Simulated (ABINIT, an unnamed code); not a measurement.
# A GW run on NaTaO3 (P4/mbm) in ABINIT, with inputs changed, part 2 of 2

Aim: change inputs of a GW run on NaTaO3 (P4/mbm) and see what moves.

ABINIT 10.8.3; LDA and many-body steps on it, plane waves. Known limits of the many-body steps: not at the basis limit; no spin-orbit coupling; coarse k mesh.

So far. Step 2 (Screening, 2×2×4 mesh, 187 bands, screening to 141.5 eV): Local fields lower ε∞ by 5 %. On a Γ-centred mesh this coarse the value itself is usually too large, while a short band sum pulls it down. Step 3 (Base): The gap on the mesh goes from 2.26 eV to 3.98 eV, a correction of +1.72 eV.

**5. Screening cutoff above the file's**

Level of this step: G0W0 on LDA, plane waves, norm-conserving pseudopotentials (ABINIT).

Contents of run.abi:

```
acell 3*1.0 Angstrom
rprim 
  5.550300000000 0.000000000000 0.000000000000
  0.000000000000 5.550300000000 0.000000000000
  0.000000000000 0.000000000000 3.933500000000
ntypat 3
znucl 11 73 8
natom 10
typat 1 1 2 2 3 3 3 3 3 3
xred 
  0.000000000000 0.500000000000 0.500000000000
  0.500000000000 0.000000000000 0.500000000000
  0.000000000000 0.000000000000 0.000000000000
  0.500000000000 0.500000000000 0.000000000000
  0.000000000000 0.000000000000 0.500000000000
  0.500000000000 0.500000000000 0.500000000000
  0.274100000000 0.774100000000 0.000000000000
  0.225900000000 0.274100000000 0.000000000000
  0.725900000000 0.225900000000 0.000000000000
  0.774100000000 0.725900000000 0.000000000000
pp_dirpath "pseudos"
pseudos "Na.upf, Ta.upf, O.upf"
ecut 38
ngkpt 2 2 4
nshiftk 1
shiftk 0 0 0
kptopt 1
chksymbreak 0
istwfk *1
occopt 1
irdwfk 1
optdriver 4
nband 187
gwcalctyp 0
ecutsigx 38
symsigma 1
nkptgw 2
kptgw 
  0.0000000000 0.0000000000 0.5000000000
  0.0000000000 0.0000000000 0.0000000000
bdgw 
  39 43
  38 42
ecuteps 20.8
irdscr 1
ppmodel 1
indata_prefix "in"
outdata_prefix "out"
tmpdata_prefix "tmp"
```

Command:

```bash
$ OMP_NUM_THREADS=1 mpirun -n 4 abinit run.abi > log
```

The program printed:

```text
.Version 10.8.3 of ABINIT. v10.8.2 released Aug 2026.

 Symmetries : space group P4/m b m (#127); Bravais tP (primitive tetrag.)
[... echo of the input left out ...]
== DATASET  1 ==================================================================
-   mpi_nproc: 4, omp_nthreads: 1 (-1 if OMP is not activated)

--- !DatasetInfo
iteration_state: {dtset: 1, }
dimensions: {natom: 10, nkpt: 9, mband: 187, nsppol: 1, nspinor: 1, nspden: 1, mpw: 9180, }
cutoff_energies: {ecut:  38.0, pawecutdg:  -1.0, }
electrons: {nelect:   8.00000000E+01, charge:   0.00000000E+00, occopt:   1.00000000E+00, tsmear:   1.00000000E-02, }

 SIGMA: Calculation of the GW corrections

 Based on a program developped by R.W. Godby, V. Olevano, G. Onida, and L. Reining.
 Incorporated in ABINIT by V. Olevano, G.-M. Rignanese, and M. Torrent.
.Using double precision arithmetic ; gwpc =  8

[... cell and pseudopotentials left out ...]
--------------------------------------------------------------------------------

 ==== K-mesh for the wavefunctions ====
 Number of points in the irreducible wedge :     9
[... list of points left out ...]
 Together with 16 symmetry operations and time-reversal symmetry
 yields    16 points in the full Brillouin Zone.

 ==== Q-mesh for screening function ====
 Number of points in the irreducible wedge :     9
[... list of points left out ...]
 Together with 16 symmetry operations and time-reversal symmetry
 yields    16 points in the full Brillouin Zone.

 vcoul_init : cutoff-mode = AUXILIARY_FUNCTION
 q-points for optical limit:   1
     1)      0.000010    0.000020    0.000030
 setmesh: FFT mesh size selected  =    60x   60x   45
          total number of points  =       162000

 Number of electrons calculated from density =   80.0000; Expected =   80.0000
[...]
number of omega for Sigma on real axis              0
 max omega for Sigma on real axis  [eV]           0.00
 zcut for avoiding poles [eV]                     0.10

 EPSILON^-1 parameters (SCR file):
 dimension of the eps^-1 matrix on file            479
 dimension of the eps^-1 matrix used               479
 number of plane-waves for wavefunctions          9125
 number of bands                                   187
 number of q-points in IBZ                           9
 number of frequencies                               2
 number of real frequencies                          1
 number of imag frequencies                          1

 matrix elements of self-energy operator (all in [eV])

 Perturbative Calculation

--- !SelfEnergy_ee
iteration_state: {dtset: 1, }
kpoint     : [   0.000,    0.000,    0.500, ]
spin       : 1
KS_gap     :    2.430
QP_gap     :    4.225
Delta_QP_KS:    1.796
data: !SigmaeeData |
     Band     E0 <VxcDFT>   SigX SigC(E0)      Z dSigC/dE  Sig(E)    E-E0       E
       39   4.009 -20.000 -25.023   4.848   0.772  -0.295 -20.135  -0.136   3.874
       40   4.009 -20.000 -25.023   4.848   0.772  -0.295 -20.135  -0.136   3.874
       41   6.439 -15.297  -9.155  -4.134   0.827  -0.210 -13.638   1.660   8.099
[...]
--- !SelfEnergy_ee
iteration_state: {dtset: 1, }
kpoint     : [   0.000,    0.000,    0.000, ]
spin       : 1
KS_gap     :    2.415
QP_gap     :    4.199
Delta_QP_KS:    1.784
data: !SigmaeeData |
     Band     E0 <VxcDFT>   SigX SigC(E0)      Z dSigC/dE  Sig(E)    E-E0       E
[...]
41   6.270 -15.117  -9.309  -3.899   0.829  -0.206 -13.535   1.583   7.853
       42   6.270 -15.117  -9.309  -3.899   0.829  -0.206 -13.535   1.583   7.853

== END DATASET(S) ==============================================================
================================================================================

 -outvars: echo values of variables after computation  --------
           etotal      0.0000000000E+00
            nband         187
             nkpt           9
          spgroup         127
 [... the other variables as echoed above ...]

 Calculation completed.
```

The run ended normally, though the input holds a fault or crude settings.

The fault put into this input: screening cutoff above the file's. It printed a gap of 3.98 eV, the value of the sound run: the program fell back on what its files hold, so an unchanged gap is no proof of convergence.

**6. The runs together**

| run | mesh | bands | screening cutoff (eV) | DFT gap (eV) | gap on the mesh (eV) | direct (eV) | ε∞ used |
| --- | --- | --- | --- | --- | --- | --- | --- |
| base | 2×2×4 | 187 | 141.5 | 2.260 | 3.979 | 4.199 | 5.65 |
| exchange cutoff | 2×2×4 | 187 | 141.5 | 2.260 | 3.982 | 4.201 | 5.65 |

**7. Outcome**

| Quantity | Value |
| --- | --- |
| base | 3.979 eV |
| exchange cutoff | 3.982 eV |
| known limits | not at the basis limit; no spin-orbit coupling; coarse k mesh |

**Reading.** Exchange cutoff: +0.003 eV against base (keys changed: ecutsigx). Bands and cutoff are finite, so the gap is not at the basis limit. The miss can reach some tenths of an eV and take either sign; the mesh is an error of its own. In the G0W0 runs levels were corrected at 2 k points alone, so a gap called «on the mesh» is the least over those, and an edge elsewhere would be missed. The 2×2×4 mesh is coarse for this cell, which bears on the long-range parts of exchange and screening. The many-body steps are scalar-relativistic: spin-orbit coupling is not in them.

[Paths, hosts, dates, memory and timing lines, banners, echoed tables and standing remarks are left out of the program output.]

[Logs are printed without paths, hosts, clocks, repeated set-up lines and the standing remarks that a program may print on its own settings, such as how far it seeks lower states.]

[Runs of the session that timed out or met a known fault of the program may be left out.]

[Hosts, paths, dates, database ids (printed as entryN), source tags and the programs' standing remarks are cut or masked in the printed files.]

[G0W0 gaps are taken among the corrected bands and points alone; a level outside them can change the order at an edge.]

[Where the unnamed code stands beside ABINIT at settings called matched, ABINIT's density can come from a denser mesh and the files from another edition; pairs whose starting gaps differed by over 0.03 eV were left out, so agreement reads better than it is.]
